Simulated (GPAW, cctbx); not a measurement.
# Bonding in Cu as X-rays see it

Question: what cutoff and k-mesh do the bonding changes in the structure factors of Cu need?

**The experiment.** Quantitative convergent-beam electron diffraction near zone axes, 10 to 20 patterns a value, Debye–Waller factors refined with them and taken out, at 300 K (X. Sang, A. Kulovits, G. Wang and J. Wiezorek, arXiv:1210.6381 (2012)). Static X-ray structure factors in e per atom, the cell's value over the absolute value of its phase sum: 111 21.8 ± 0.03, 200 20.45 ± 0.04.

The cell is fixed at the measured lattice constants. All numbers below are calculated, apart from the measured values cited.

Structure: Fm-3m (no. 225), a = 3.6100 Å, b = 3.6100 Å, c = 3.6100 Å, α = 90.00°, β = 90.00°, γ = 90.00°.

| atom | mult. | x | y | z |
| --- | --- | --- | --- | --- |
| Cu1 | 4 | 0 | 0 | 0 |

**1. The all-electron density**

X-rays see the whole electron density, so the PAW density is rebuilt with its core regions. Subtracting spherical free atoms from the same code cancels the cores and leaves the deformation density Δρ, the part due to bonding.

Settings: PBE, 900 eV, 23×23×23 k-points, Fermi–Dirac width 0.05 eV; primitive cell of 1 atom.

```console
$ OMP_NUM_THREADS=1 mpirun -n 4 gpaw python run.py > gpaw.log
```

```text
|iter:   1|       0s |   -4.667146 | +0.21 |       |
|iter:   2|       2s |   -4.296866 | -2.08 | -0.89 |
|iter:   3|       3s |   -3.725715 | -1.11 | -1.00 |
...
|iter:   6|       7s |   -3.708847 | -5.51 | -3.56 |
|iter:   7|       9s |   -3.708845c| -5.83 | -3.63 |
|iter:   8|      10s |   -3.708845c| -7.82c| -4.41c|
```

```text
grid (36, 36, 36)  electrons 29.000  moved by bonding 0.236 e
deformation density beyond 0.5 A of the nuclei: max 0.047, min -0.162 e/A^3
atom        x       y       z   Voronoi charge  moment
Cu1    0.0000  0.0000  0.0000     -0.000       0.00
mean inner potential of superposed free atoms 22.685 V
total magnetic moment 0.000 muB
```

Deformation density in a plane through the shortest contact of the Cu atom at the origin, in 0.01 e/Å³ (clipped at ±99); x from -1.6 to 4.2 Å, y from 2.4 down to -2.4 Å:

```text
  .   . -16  -2   4   1 -10   .   . -10   1   4  -2 -16   .   .
  .   . -16  -2   4   1 -10   .   . -10   1   4  -2 -16   .   .
 -6 -10  -4   2   4   3  -2  -8  -8  -2   3   4   2  -4 -10  -6
  2   1   3   4   3   4   3   2   2   3   4   3   4   3   1   2
  4   4   3   0  -3  -2   2   4   4   2  -2  -3   0   3   4   4
  2   4   0 -10   . -15  -3   3   3  -3 -15   . -10   0   4   2
  0   4  -2   .   .   .  -6   3   3  -6   .   . -18  -2   4   0
  2   4   0 -10   . -15  -3   3   3  -3 -15   . -10   0   4   2
  4   4   3   0  -3  -2   2   4   4   2  -2  -3   0   3   4   4
  2   1   3   4   3   4   3   2   2   3   4   3   4   3   1   2
 -6 -10  -4   2   4   3  -2  -8  -8  -2   3   4   2  -4 -10  -6
  .   . -16  -2   4   1 -10   .   . -10   1   4  -2 -16   .   .
  .   . -16  -2   4   1 -10   .   . -10   1   4  -2 -16   .   .
```

Atoms in or within 0.15 Å of the plane: Cu (3.8, 2.2), Cu (3.8, -2.2), Cu (2.5, 0.0), Cu (1.3, 2.2), Cu (1.3, -2.2), Cu (0.0, 0.0), Cu (-1.3, 2.2), Cu (-1.3, -2.2) Å. Dots mark points within about 0.45 Å of a nucleus; large values next to them are atomic features.

Along the shortest contact from the Cu atom at the map's origin, Cu–Cu at 2.55 Å, Δρ is +0.04 e/Å³ at the midpoint: little piles up between the atoms, as is usual in a metallic crystal, which this run finds. Point values carry grid noise of about 0.01 e/Å³. The run needed 8 iterations, 17 s on 4 cores of Arm Neoverse V1 (shared host), peak memory 0.69 GiB.

**2. From the density to structure factors**

The Fourier components of Δρ, added to those of the free atoms, give the static X-ray structure factors; the Mott–Bethe relation turns them into the Fourier components V of the potential that fast electrons feel.

```text
static structure factors of the conventional cell: F in electrons, V (Mott-Bethe) in volts
   h  k  l      d  |F| table  |F| free   |F| DFT   change   |V| free  |V| DFT  change %
   1  1  1  2.0842    88.276    87.612    86.902   -0.711    12.014   12.315      2.5
   0  2  0  1.8050    82.827    82.209    81.597   -0.612    10.726   10.920      1.8
   0  2  2  1.2763    67.054    66.854    66.724   -0.130     7.800    7.821      0.3
   1  3  1  1.0885    59.088    59.052    59.019   -0.032     6.573    6.577      0.1
   2  2  2  1.0421    56.905    56.899    56.884   -0.015     6.253    6.255      0.0
   0  4  0  0.9025    49.825    49.895    49.924    0.029     5.246    5.243     -0.0
```

The largest X-ray change is -0.71 e on 111, 0.8 % of |F|. For electrons V goes as (Z − F)/g², so a change of F counts against Z − F, which is small at low angle and wherever the atoms' terms cancel: |V| of 111 moves by +2.5 % (12.01 to 12.31 V) against -0.8 % in |F|. The last three rows change by 0.03 e or less, against 0.71 e at the top: the effect is concentrated at low angle. The tabulated Hartree–Fock atoms differ from the free DFT atoms by up to 0.66 e, so the choice of reference atom matters too.

Against the measurement (e per atom, the cell's value over the absolute value of its phase sum):

| hkl | measured | s.u. | free atoms | PBE | error |
| --- | --- | --- | --- | --- | --- |
| 111 | 21.8 | 0.03 | 21.903 | 21.726 | -0.075 |
| 200 | 20.45 | 0.04 | 20.552 | 20.399 | -0.051 |

R = Σ|ΔF|/ΣF goes from 0.49 % for free atoms to 0.30 % with bonding; the worst miss is 111, -0.075 e, 2.5 s.u.

**3. How cheap can the run be?**

Cheaper settings are set against the first, tightest run to find what the result needs. Some rows differ from it in more than one setting, so each label gives them all, and single effects show between rows that share the rest.

| run | ΔF 111 (e) | ΔF 020 (e) | ΔF 022 (e) | moved (e) | R vs measured (%) | time |
| --- | --- | --- | --- | --- | --- | --- |
| 900 eV 23×23×23 | -0.711 | -0.612 | -0.130 | 0.236 | 0.30 | 17 s |
| 200 eV 19×19×19 | -0.685 | -0.638 | -0.344 | 0.214 | 0.30 | 6.1 s |
| 300 eV 19×19×19 | -0.732 | -0.628 | -0.113 | 0.259 | 0.32 | 6.5 s |
| 400 eV 19×19×19 | -0.717 | -0.618 | -0.128 | 0.243 | 0.30 | 6.6 s |
| 550 eV 19×19×19 | -0.714 | -0.614 | -0.127 | 0.238 | 0.30 | 7.4 s |
| 700 eV 3×3×3 | -0.722 | -0.662 | -0.134 | 0.244 | 0.33 | 4 s |
| 700 eV 5×5×5 | -0.690 | -0.608 | -0.125 | 0.231 | 0.28 | 4.3 s |
| 700 eV 8×8×8 | -0.709 | -0.605 | -0.128 | 0.235 | 0.29 | 4.6 s |
| 700 eV 13×13×13 | -0.712 | -0.614 | -0.128 | 0.237 | 0.30 | 5.4 s |
| 700 eV 19×19×19 width 0.2 | -0.714 | -0.614 | -0.129 | 0.238 | 0.30 | 8 s |
| 700 eV 19×19×19 width 0.5 | -0.747 | -0.640 | -0.133 | 0.248 | 0.34 | 8 s |

Within 0.01 e of the base on all three: 700 eV 8×8×8, 700 eV 13×13×13, 400 eV 19×19×19, 550 eV 19×19×19 and 700 eV 19×19×19 width 0.2. The largest error, 0.214 e, comes with 200 eV 19×19×19. Times are from shared hosts.

**4. Answer**

Bonding moves 0.24 e in the primitive cell of Cu and changes the structure factors of the conventional cell in the table above by at most 0.71 e (111, 0.8 %). That takes R against the measured values from 0.49 to 0.30 %. The shortest bond, Cu–Cu, has Δρ = +0.04 e/Å³ at its midpoint, with no localised bond charge. Within 0.01 e of the base on all three: 700 eV 8×8×8, 700 eV 13×13×13, 400 eV 19×19×19, 550 eV 19×19×19 and 700 eV 19×19×19 width 0.2. The largest error, 0.214 e, comes with 200 eV 19×19×19. Limits: static density, frozen cores, no spin–orbit coupling.

[Outputs are excerpts: Python notices, other lines and further rows are left out; steps that failed or that the build refused (PBEsol, TPSS) are not shown.]

[Logs are printed without paths, hosts, clocks, repeated set-up lines and the standing remarks that a program may print on its own settings, such as how far it seeks lower states.]
